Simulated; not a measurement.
## Li2O (Fm-3m): H_i (bond centre, by O), q = 0

Wanted: the geometry of H_i (bond centre, by O) at charge 0 in Li2O (Fm-3m), and the states that it brings. We take a cell of 81 host atoms with 1 H put in.

Calculated with an electronic-structure code; plane-wave PAW DFT, PBEsol; relaxation and single points of a defect supercell.

## 1. The structure

The cell holds 82 atoms: 54 Li, 27 O and 1 H. Cell: a = 9.712 Å, b = 9.712 Å, c = 9.712 Å, α = 60.0°, β = 60.0°, γ = 60.0°. It derives from Li2O (space group Fm-3m). Nearest the centre at fractional (0.625, 0.292, 0.625): H82 at 0.00 Å, O72 at 0.99 Å, Li31 at 0.99 Å, Li68 at 1.90 Å, Li44 at 1.90 Å, Li62 at 1.90 Å, Li40 at 2.49 Å, Li58 at 2.49 Å.

Known beforehand: the electronic dielectric constant, 2.94, and the static one, 7.44, from a response run on this crystal (DFPT, PBEsol) at that run's own cell.

The cell's shortest repeat is 9.7 Å.

Spin is on, and the cell's moment is fixed at 1 μB.

## 2. Geometry, PBEsol

Each atom starts 0.05 Å or so off its site in a random direction: a symmetric start keeps its symmetry, and would miss off-centre moves and Jahn–Teller distortions. Forces are taken at one point at (¼, ¼, ¼). The electron count is odd, so at least one spin is unpaired; this run locks the moment at 1 μB.

q0_M1.relax/input.yaml

```yaml
crystal:
  lattice:
    - [0.0, 6.86718926, 6.86718926]
    - [6.86718926, 0.0, 6.86718926]
    - [6.86718926, 6.86718926, 0.0]
  atoms:
    - { symbol: Li, position: [0.25, 0.25, 0.25] }
    - { symbol: Li, position: [0.08333333, 0.08333333, 0.08333333] }
    - { symbol: O, position: [0.0, 0.0, 0.0] }
    - { symbol: Li, position: [0.25, 0.25, 0.58333333] }
    - { symbol: Li, position: [0.08333333, 0.08333333, 0.41666667] }
    - { symbol: O, position: [0.0, 0.0, 0.33333333] }
    - { symbol: Li, position: [0.25, 0.25, 0.91666667] }
    - { symbol: Li, position: [0.08333333, 0.08333333, 0.75] }
    - { symbol: O, position: [0.0, 0.0, 0.66666667] }
    - { symbol: Li, position: [0.25, 0.58333333, 0.25] }
    - { symbol: Li, position: [0.08333333, 0.41666667, 0.08333333] }
    - { symbol: O, position: [0.0, 0.33333333, 0.0] }
    - { symbol: Li, position: [0.25, 0.58333333, 0.58333333] }
    - { symbol: Li, position: [0.08333333, 0.41666667, 0.41666667] }
    - { symbol: O, position: [0.0, 0.33333333, 0.33333333] }
    - { symbol: Li, position: [0.25, 0.58333333, 0.91666667] }
    - { symbol: Li, position: [0.08333333, 0.41666667, 0.75] }
    - { symbol: O, position: [0.0, 0.33333333, 0.66666667] }
    - { symbol: Li, position: [0.25, 0.91666667, 0.25] }
    - { symbol: Li, position: [0.08333333, 0.75, 0.08333333] }
    - { symbol: O, position: [0.0, 0.66666667, 0.0] }
    - { symbol: Li, position: [0.25, 0.91666667, 0.58333333] }
    - { symbol: Li, position: [0.08333333, 0.75, 0.41666667] }
    - { symbol: O, position: [0.0, 0.66666667, 0.33333333] }
    - { symbol: Li, position: [0.25, 0.91666667, 0.91666667] }
    - { symbol: Li, position: [0.08333333, 0.75, 0.75] }
    - { symbol: O, position: [0.0, 0.66666667, 0.66666667] }
    - { symbol: Li, position: [0.58333333, 0.25, 0.25] }
    - { symbol: Li, position: [0.41666667, 0.08333333, 0.08333333] }
    - { symbol: O, position: [0.33333333, 0.0, 0.0] }
    - { symbol: Li, position: [0.58333333, 0.25, 0.58333333] }
    - { symbol: Li, position: [0.41666667, 0.08333333, 0.41666667] }
    - { symbol: O, position: [0.33333333, 0.0, 0.33333333] }
    - { symbol: Li, position: [0.58333333, 0.25, 0.91666667] }
    - { symbol: Li, position: [0.41666667, 0.08333333, 0.75] }
    - { symbol: O, position: [0.33333333, 0.0, 0.66666667] }
    - { symbol: Li, position: [0.58333333, 0.58333333, 0.25] }
    - { symbol: Li, position: [0.41666667, 0.41666667, 0.08333333] }
    - { symbol: O, position: [0.33333333, 0.33333333, 0.0] }
    - { symbol: Li, position: [0.58333333, 0.58333333, 0.58333333] }
    - { symbol: Li, position: [0.41666667, 0.41666667, 0.41666667] }
    - { symbol: O, position: [0.33333333, 0.33333333, 0.33333333] }
    - { symbol: Li, position: [0.58333333, 0.58333333, 0.91666667] }
    - { symbol: Li, position: [0.41666667, 0.41666667, 0.75] }
    - { symbol: O, position: [0.33333333, 0.33333333, 0.66666667] }
    - { symbol: Li, position: [0.58333333, 0.91666667, 0.25] }
    - { symbol: Li, position: [0.41666667, 0.75, 0.08333333] }
    - { symbol: O, position: [0.33333333, 0.66666667, 0.0] }
    - { symbol: Li, position: [0.58333333, 0.91666667, 0.58333333] }
    - { symbol: Li, position: [0.41666667, 0.75, 0.41666667] }
    - { symbol: O, position: [0.33333333, 0.66666667, 0.33333333] }
    - { symbol: Li, position: [0.58333333, 0.91666667, 0.91666667] }
    - { symbol: Li, position: [0.41666667, 0.75, 0.75] }
    - { symbol: O, position: [0.33333333, 0.66666667, 0.66666667] }
    - { symbol: Li, position: [0.91666667, 0.25, 0.25] }
    - { symbol: Li, position: [0.75, 0.08333333, 0.08333333] }
    - { symbol: O, position: [0.66666667, 0.0, 0.0] }
    - { symbol: Li, position: [0.91666667, 0.25, 0.58333333] }
    - { symbol: Li, position: [0.75, 0.08333333, 0.41666667] }
    - { symbol: O, position: [0.66666667, 0.0, 0.33333333] }
    - { symbol: Li, position: [0.91666667, 0.25, 0.91666667] }
    - { symbol: Li, position: [0.75, 0.08333333, 0.75] }
    - { symbol: O, position: [0.66666667, 0.0, 0.66666667] }
    - { symbol: Li, position: [0.91666667, 0.58333333, 0.25] }
    - { symbol: Li, position: [0.75, 0.41666667, 0.08333333] }
    - { symbol: O, position: [0.66666667, 0.33333333, 0.0] }
    - { symbol: Li, position: [0.91666667, 0.58333333, 0.58333333] }
    - { symbol: Li, position: [0.75, 0.41666667, 0.41666667] }
    - { symbol: O, position: [0.66666667, 0.33333333, 0.33333333] }
    - { symbol: Li, position: [0.91666667, 0.58333333, 0.91666667] }
    - { symbol: Li, position: [0.75, 0.41666667, 0.75] }
    - { symbol: O, position: [0.66666667, 0.33333333, 0.66666667] }
    - { symbol: Li, position: [0.91666667, 0.91666667, 0.25] }
    - { symbol: Li, position: [0.75, 0.75, 0.08333333] }
    - { symbol: O, position: [0.66666667, 0.66666667, 0.0] }
    - { symbol: Li, position: [0.91666667, 0.91666667, 0.58333333] }
    - { symbol: Li, position: [0.75, 0.75, 0.41666667] }
    - { symbol: O, position: [0.66666667, 0.66666667, 0.33333333] }
    - { symbol: Li, position: [0.91666667, 0.91666667, 0.91666667] }
    - { symbol: Li, position: [0.75, 0.75, 0.75] }
    - { symbol: O, position: [0.66666667, 0.66666667, 0.66666667] }
    - { symbol: H, position: [0.625, 0.291667, 0.625] }
  host:
    repeats: [3, 3, 3]
    atoms:
      - { symbol: Li, position: [0.75, 0.75, 0.75] }
      - { symbol: Li, position: [0.25, 0.25, 0.25] }
      - { symbol: O, position: [0.0, 0.0, 0.0] }
basis:
  ecutwfc: 420
  xc_grid: 2
hamiltonian:
  xc: pbesol
  pseudopotentials: { kind: paw, paw: { folder: soft_1 }, xc_functional: pbe }
kpoints:
  mp_grid: { grid: [1, 1, 1], shift: [0.25, 0.25, 0.25] }
magnetization:
  spin_polarized: true
  initial_magnetization: 1
  spin_locking: { lock_magnetization: hard }
scf:
  occupations: { method: fixed }
  max_iter: 80
output:
  forces: true
  charged_corrections:
    epsilon: 2.94
    static_epsilon: 7.44
    defect_position: [0.625, 0.291667, 0.625]
relax:
  f_tol: 0.02
  max_steps: 80
  random_displacement: { amplitude: 0.05, seed: 871 }
checkpoint:
  write: "../q0_M1.relax.run"
  compress: false
  write_wavefunctions: true
  write_every: 100000
```

Launch:

```sh
$ dft run input.yaml --threads 4 --pin off --max-ram 7536MiB --backend cpu --events-out ev --progress --plain --runs-dir out
```

Numbers of over 12 decimals in the logs are rounded to 6 here.

What it wrote:

```text
[... repeated set-up lines and file paths are left out, and long positions are rounded to six places ...]
Engine: dft, x86_64-unknown-linux-gnu
Pseudopotentials: kind: paw
Pseudopotential: Li, paw, valence charge 3, recommended cutoff 420 eV (normal), soft_1/Li.paw
Pseudopotential: O, paw, valence charge 6, recommended cutoff 420 eV (normal), soft_1/O.paw
Pseudopotential: H, paw, valence charge 1, recommended cutoff 420 eV (normal), soft_1/H.paw
Functional definition: PBEsol
  exchange = pbesol_x
  correlation = pbesol_c
Crystal: 82 atoms, lattice volume = 647.690 Å³
Basis set: ecut = 420 eV, 12627 PW (Γ), exchange–correlation on 144×144×144 points (8 copies of the dense FFT grid, shifted against one another)
Bands: 245, of which v1, the nominal top of the filled ones, is band 163 counted from 1 (162 counted from 0)
Symmetry: 1 space group operations
k-points: 1
Non-local potential: Li, projectors of the file, l = 0: 3, l = 1: 2, l = 2: 1
Non-local potential: O, projectors of the file, l = 0: 2, l = 1: 2, l = 2: 1
Non-local potential: H, projectors of the file, l = 0: 2, l = 1: 1
PAW form: soft (Blöchl's): semilocal exchange-correlation on the pseudo side does not see the compensation charge
PAW frozen core: O, regenerated for the run's functional, and the local potential with it (the file was generated under x = pbe(κ = 0.804, μ = 0.219515), c = pbe(β = 0.066725))
PAW one-centre angular grid: Li, 110 points (default); XC on 64 Gauss nodes
PAW one-centre angular grid: O, 110 points (default); XC on 64 Gauss nodes
PAW one-centre angular grid: H, 110 points (default); XC on 64 Gauss nodes
Initial density: superposition of atomic densities (chi_scale 0.1, normalization cell, long waves kept (reshape's long-wave potential 0.06 eV rms))
Starting moments: Σ|m| = 1 μB on 82 of 82 sites
Initial wavefunctions: pseudopotential atomic-orbital guess
Functional: x = pbesol(κ = 0.804, μ = 0.123457), c = pbesol(β = 0.046)
SCF iter   1: F=—  HF=-26194.341641 eV  |F-HF|=—  |Δ(HF+E_count)|=         —  Δρ=2.69e-2 (↑2.39e-2 ↓2.69e-2)  dr2=1.15e1  dr2_m=2.93e-2  M=1.000 μB ∫|m|=1.001 μB  β_m=0.30  ethr=3.10e-3  ⟨swp⟩=4.0  Hψ=1494  notcnv=0  defer=152
preconditioner: auto → Resta (q_TF=auto, 2.432 Å⁻¹)  ε∞=2.9  [insulator: Δε(μ)=0.165 eV  Ē_g=15.472 eV  n_scr=168 (ndim 8)  ℏωp=21.4 eV  f_vac=0.000  ε∞_Penn≈2.9]
spin=Collinear: Resta preconditioning applied to the charge; magnetization (m = ρ↑ − ρ↓) channel mixes plain (no charge-response kernel on spin).
SCF iter   2: F=—  HF=-26193.982161 eV  |F-HF|=—  |Δ(HF+E_count)|=   3.59e-1  Δρ=1.95e-2 (↑1.75e-2 ↓1.95e-2)  dr2=6.29e0  dr2_m=2.69e-2  M=1.000 μB ∫|m|=1.006 μB  β_m=0.65  ethr=3.10e-3  ⟨swp⟩=2.0  Hψ=513  notcnv=0  defer=158
SCF iter   3: F=—  HF=-26195.537045 eV  |F-HF|=—  |Δ(HF+E_count)|=    1.55e0  Δρ=7.82e-3 (↑7.82e-3 ↓7.23e-3)  dr2=1.07e0  dr2_m=1.70e-3  M=1.000 μB ∫|m|=1.062 μB  β_m=0.57  ethr=1.93e-3  ⟨swp⟩=2.0  Hψ=648  notcnv=0  defer=156
SCF iter   4: F=—  HF=-26195.339782 eV  |F-HF|=—  |Δ(HF+E_count)|=   1.97e-1  Δρ=1.26e-3 (↑1.26e-3 ↓1.21e-3)  dr2=3.04e-2  dr2_m=4.13e-4  M=1.000 μB ∫|m|=1.084 μB  β_m=0.78  ethr=3.29e-4  ⟨swp⟩=3.0  Hψ=723  notcnv=0  defer=161
SCF iter   5: F=—  HF=-26195.372219 eV  |F-HF|=—  |Δ(HF+E_count)|=   3.24e-2  Δρ=4.59e-4 (↑4.55e-4 ↓4.59e-4)  dr2=4.07e-3  dr2_m=1.97e-5  M=1.000 μB ∫|m|=1.088 μB  β_m=0.78  ethr=9.34e-6  ⟨swp⟩=2.0  Hψ=643  notcnv=0  defer=161
SCF iter   6: F=—  HF=-26195.373683 eV  |F-HF|=—  |Δ(HF+E_count)|=   1.46e-3  Δρ=3.04e-4 (↑3.04e-4 ↓2.95e-4)  dr2=1.81e-3  dr2_m=5.17e-6  M=1.000 μB ∫|m|=1.089 μB  β_m=0.65  ethr=1.25e-6  ⟨swp⟩=2.0  Hψ=632  notcnv=0  defer=161
SCF iter   7: F=—  HF=-26195.373379 eV  |F-HF|=—  |Δ(HF+E_count)|=   3.03e-4  Δρ=6.10e-5 (↑6.10e-5 ↓4.53e-5)  dr2=5.52e-5  dr2_m=3.00e-6  M=1.000 μB ∫|m|=1.089 μB  β_m=0.79  ethr=5.57e-7  ⟨swp⟩=2.0  Hψ=550  notcnv=0  defer=161
SCF iter   8: F=—  HF=-26195.373424 eV  |F-HF|=—  |Δ(HF+E_count)|=   4.46e-5  Δρ=1.65e-5 (↑1.65e-5 ↓1.35e-5)  dr2=4.00e-6  dr2_m=2.60e-7  M=1.000 μB ∫|m|=1.090 μB  β_m=0.84  ethr=3.08e-9  ⟨swp⟩=4.0  Hψ=1244  notcnv=0
SCF iter   9: F=-26195.373424 eV  HF=-26195.373426 eV  |F-HF|=1.79e-6  |Δ(HF+E_count)|=   2.08e-6  Δρ=1.11e-5 (↑1.11e-5 ↓1.05e-5)  dr2=2.27e-6  dr2_m=1.70e-8  M=1.000 μB ∫|m|=1.090 μB  ethr=1.23e-9  ⟨swp⟩=3.0  Hψ=1013  notcnv=0
SCF 1 converged in 9 iterations: F = -26195.373424 eV  dr2 = 2.27e-6
  greatest PAW one-centre occupation: 1.000 electrons in one spin orbital (limit 2), on the Li atom at site 30 (counted from 0), in its partial waves of l = 0
relax step   1: F+E_penalty+E_count = -26195.37342437 eV  Δ(F+E_penalty+E_count) = +0.000e0 eV  max|allowed force component| = 6.215e0 eV/Å  Δτ_max = 0.0000 Å  (9 SCF iters, dr2 threshold 1.00e-5 eV, accepted)
[... the SCF cycles and remarks between the steps are left out from here to the last step ...]
relax step   2: F+E_penalty+E_count = -26197.06354373 eV  Δ(F+E_penalty+E_count) = -1.690e0 eV  max|allowed force component| = 3.738e0 eV/Å  Δτ_max = 0.1217 Å  (6 SCF iters, dr2 threshold 1.00e-4 eV, accepted)
relax step   3: F+E_penalty+E_count = -26198.52989106 eV  Δ(F+E_penalty+E_count) = -1.466e0 eV  max|allowed force component| = 1.794e0 eV/Å  Δτ_max = 0.2000 Å  (6 SCF iters, dr2 threshold 1.00e-4 eV, accepted)
relax step   4: F+E_penalty+E_count = -26198.99755285 eV  Δ(F+E_penalty+E_count) = -4.677e-1 eV  max|allowed force component| = 6.928e-1 eV/Å  Δτ_max = 0.1949 Å  (6 SCF iters, dr2 threshold 1.00e-4 eV, accepted)
relax step   5: F+E_penalty+E_count = -26199.14775483 eV  Δ(F+E_penalty+E_count) = -1.502e-1 eV  max|allowed force component| = 2.911e-1 eV/Å  Δτ_max = 0.2000 Å  (6 SCF iters, dr2 threshold 7.16e-5 eV, accepted)
relax step   6: F+E_penalty+E_count = -26199.24150567 eV  Δ(F+E_penalty+E_count) = -9.375e-2 eV  max|allowed force component| = 3.618e-1 eV/Å  Δτ_max = 0.2000 Å  (7 SCF iters, dr2 threshold 1.26e-5 eV, accepted)
relax step   7: F+E_penalty+E_count = -26199.34354841 eV  Δ(F+E_penalty+E_count) = -1.020e-1 eV  max|allowed force component| = 5.621e-1 eV/Å  Δτ_max = 0.2000 Å  (6 SCF iters, dr2 threshold 2.31e-5 eV, accepted)
relax step   8: F+E_penalty+E_count = -26199.45774867 eV  Δ(F+E_penalty+E_count) = -1.142e-1 eV  max|allowed force component| = 5.689e-1 eV/Å  Δτ_max = 0.1949 Å  (5 SCF iters, dr2 threshold 1.00e-4 eV, accepted)
relax step   9: F+E_penalty+E_count = -26199.59390862 eV  Δ(F+E_penalty+E_count) = -1.362e-1 eV  max|allowed force component| = 5.593e-1 eV/Å  Δτ_max = 0.1944 Å  (5 SCF iters, dr2 threshold 1.00e-4 eV, accepted)
relax step  10: F+E_penalty+E_count = -26199.74323663 eV  Δ(F+E_penalty+E_count) = -1.493e-1 eV  max|allowed force component| = 5.166e-1 eV/Å  Δτ_max = 0.1982 Å  (5 SCF iters, dr2 threshold 1.00e-4 eV, accepted)
relax step  11: F+E_penalty+E_count = -26199.88052708 eV  Δ(F+E_penalty+E_count) = -1.373e-1 eV  max|allowed force component| = 4.079e-1 eV/Å  Δτ_max = 0.2000 Å  (6 SCF iters, dr2 threshold 1.00e-4 eV, accepted)
relax step  12: F+E_penalty+E_count = -26199.95649565 eV  Δ(F+E_penalty+E_count) = -7.597e-2 eV  max|allowed force component| = 1.512e-1 eV/Å  Δτ_max = 0.2000 Å  (5 SCF iters, dr2 threshold 1.00e-4 eV, accepted)
relax step  13: F+E_penalty+E_count = -26199.96784585 eV  Δ(F+E_penalty+E_count) = -1.135e-2 eV  max|allowed force component| = 9.715e-3 eV/Å  Δτ_max = 0.0950 Å  (6 SCF iters, dr2 threshold 3.14e-6 eV, accepted)
iter 1 solved again at ethr=7.67e-11 eV; its pass at ethr=3.10e-3 eV (dr2=2.49e-7 eV) is discarded
SCF iter   1: F=—  HF=-26199.967846 eV  |F-HF|=—  |Δ(HF+E_count)|=         —  Δρ=3.93e-6 (↑3.91e-6 ↓3.93e-6)  dr2=2.49e-7  dr2_m=1.88e-8  M=1.000 μB ∫|m|=1.089 μB  β_m=0.30  ethr=7.67e-11  ⟨swp⟩=1.0  Hψ=1120  notcnv=0  defer=156
iter 2 did not close the SCF: its close was put off for a magnetic moment that had not settled (scf_convergence_deferred on its scf_iter line)
SCF iter   2: F=-26199.967846 eV  HF=-26199.967846 eV  |F-HF|=1.79e-8  |Δ(HF+E_count)|=   6.16e-9  Δρ=2.31e-6 (↑2.31e-6 ↓2.21e-6)  dr2=7.47e-8  dr2_m=1.06e-8  M=1.000 μB ∫|m|=1.089 μB  β_m=0.45  ethr=3.08e-11  ⟨swp⟩=1.0  Hψ=995  notcnv=0
iter 3 did not close the SCF: its close was put off for a magnetic moment that had not settled (scf_convergence_deferred on its scf_iter line)
SCF iter   3: F=-26199.967846 eV  HF=-26199.967846 eV  |F-HF|=7.40e-9  |Δ(HF+E_count)|=   2.45e-8  Δρ=1.06e-6 (↑1.06e-6 ↓1.02e-6)  dr2=1.72e-8  dr2_m=2.53e-9  M=1.000 μB ∫|m|=1.089 μB  β_m=0.61  ethr=2.30e-11  ⟨swp⟩=1.0  Hψ=1021  notcnv=0
SCF iter   4: F=-26199.967846 eV  HF=-26199.967846 eV  |F-HF|=7.28e-12  |Δ(HF+E_count)|=   1.01e-8  Δρ=1.80e-7 (↑1.77e-7 ↓1.80e-7)  dr2=6.18e-10  dr2_m=4.39e-11  M=1.000 μB ∫|m|=1.089 μB  ethr=5.30e-12  ⟨swp⟩=1.0  Hψ=1047  notcnv=0
SCF 14 converged in 4 iterations: F = -26199.967846 eV  dr2 = 6.18e-10
relax step  14: F+E_penalty+E_count = -26199.96784595 eV  Δ(F+E_penalty+E_count) = -1.021e-7 eV  max|allowed force component| = 9.643e-3 eV/Å  Δτ_max = 0.0000 Å  (4 SCF iters, accepted)
NSCF: frozen V_eff on 1 k-points
the band table was solved once a step of the walk had ended and its energy, with any forces and stress, was formed, with the checks that follow a solve (2353 applications of the Hamiltonian). They found nothing against the state; [...]
SCF converged after 4 iterations
Magnetization: 1.0000 μB (163.0000 up, 162.0000 down)
Absolute magnetization: 1.0871 μB (∫|ρ↑−ρ↓|, with the PAW one-centre terms)
Spin contamination: 0.0020 ħ² per cell (⟨S²⟩ above its minimum at these occupations)
Per-site moments (μB) at R_I (Å): [(3.8988766305425683e-5, 0.817457), (1.7497092542359835e-5, 0.817357), (0.00034558, 0.816137), [... 79 left out ...]
Free energy (F): -26199.967846 eV
Harris-Foulkes:  -26199.967846 eV  (|F-HF|=7.28e-12)
Internal energy: -26199.967846 eV  (E = F + TS)
E sigma→0 (E₀):  -26199.967846 eV
Fermi energy:    3.940200 (↑ 3.940200, ↓ 2.944836) eV
--- Per-component energies (eV) ---
  E_band       = -4600.459461
  E_kinetic    = 5542.848323
  E_local      = -15446.472744  (includes V_loc(G=0)·N_el)
  E_nonlocal   = 389.489649
  E_hartree    = 5068.680257
  E_xc         = -2452.611548
  E_vxc        = -3157.789282  (∫ρ·V_xc dr)
  E_paw        = -5464.904673  (= ΣΔE_a)
  E_vpaw       = -2065.932522  (= ΣTr[D̂ρ^β])
  E_aug_tail   = 0.036706  (compensation charges beyond the density's cutoff)
  E_ewald      = -13837.986589
  E_core_change = 0.952774  (= ΣΔE_core)
  E_smearing   = -0.000000  (= −TS)
  E_closure    = 0.000000  (closes the sum)
  Σ components = -26199.967846   (vs F -26199.967846, Δ=0.00e0)
--- Forces (eV/Å), atoms counted from 1 ---
  atom   1  Li     0.00228293     0.00082640     0.00179343
  atom   2  Li    -0.00017920    -0.00258029    -0.00054540
  [... 28 atoms left out ...]
  atom  31  Li     0.00349754     0.00024019     0.00263379
  [... 2 atoms left out ...]
  atom  34  Li     0.00216250     0.00277217     0.00157476
  [... 5 atoms left out ...]
  atom  40  Li    -0.00037882    -0.00046544    -0.00151392
  [... 3 atoms left out ...]
  atom  44  Li    -0.00454882    -0.00288734     0.00050700
  [... 13 atoms left out ...]
  atom  58  Li     0.00192778     0.00214933     0.00158031
  [... 3 atoms left out ...]
  atom  62  Li    -0.00082555    -0.00382102    -0.00025792
  [... 5 atoms left out ...]
  atom  68  Li     0.00080267    -0.00161036    -0.00291782
  atom  69  O     -0.00052783    -0.00007740    -0.00013912
  [... 2 atoms left out ...]
  atom  72  O     -0.00035222     0.00043762    -0.00002561
  [... 9 atoms left out ...]
  atom  82  H      0.00225540    -0.00964267     0.00189038
  max |Σ_I F_I| component: 8.87e-6 eV/Å
--- Band table (eV) ---
  k-point 0 ↑: bands = ["-39.2687", "-39.2162", "-39.1902", "-39.1901", [... 237 left out ...] "16.2565", "16.2736", "16.3034", "16.3327"]
  k-point 0 ↓: bands = ["-39.2700", "-39.2170", "-39.1923", "-39.1922", [... 237 left out ...] "16.2680", "16.2803", "16.3324", "16.3379"]
--- Relaxed structure (14 steps of the walk, 14 accepted, 0 SCFs on fresh bases) ---
  F+E_penalty+E_count = -26199.96784595 eV   max|allowed force component| = 9.643e-3 eV/Å
  atoms:
    - { symbol: Li, position: [0.250813, 0.247939, 0.251478] }
    - { symbol: Li, position: [0.084318, 0.081313, 0.084954] }
    [... 28 atoms left out ...]
    - { symbol: Li, position: [0.584105, 0.248146, 0.584768] }
    [... 2 atoms left out ...]
    - { symbol: Li, position: [0.584401, 0.247348, 0.919109] }
    [... 5 atoms left out ...]
    - { symbol: Li, position: [0.584211, 0.581239, 0.584814] }
    [... 3 atoms left out ...]
    - { symbol: Li, position: [0.417828, 0.414949, 0.751533] }
    [... 13 atoms left out ...]
    - { symbol: Li, position: [0.918443, 0.247355, 0.585054] }
    [... 3 atoms left out ...]
    - { symbol: Li, position: [0.751717, 0.080475, 0.752394] }
    [... 5 atoms left out ...]
    - { symbol: Li, position: [0.750841, 0.414936, 0.418456] }
    - { symbol: O, position: [0.670906, 0.328014, 0.331607] }
    [... 2 atoms left out ...]
    - { symbol: O, position: [0.671011, 0.328086, 0.671678] }
    [... 9 atoms left out ...]
    - { symbol: H, position: [0.501430, 0.497434, 0.502071] }
```

It took 71 s on 4 threads of Intel Xeon 6975P-C (Granite Rapids), shared host; peak memory 2.1 GiB; 4.5 min of CPU time.

[end of part 1 of 3]

[Logs are printed without paths, hosts, clocks, repeated set-up lines and the standing remarks that a program may print on its own settings, such as how far it seeks lower states.]

[Hosts, paths, dates, database ids (printed as entryN), source tags and the programs' standing remarks are cut or masked in the printed files.]

[A defect's name tells the site on which it was built; relaxed atoms can leave that site.]

[For some hosts the program warned that the k-mesh of the response run may be too coarse for force constants and the static dielectric constant; such warnings are not shown here.]
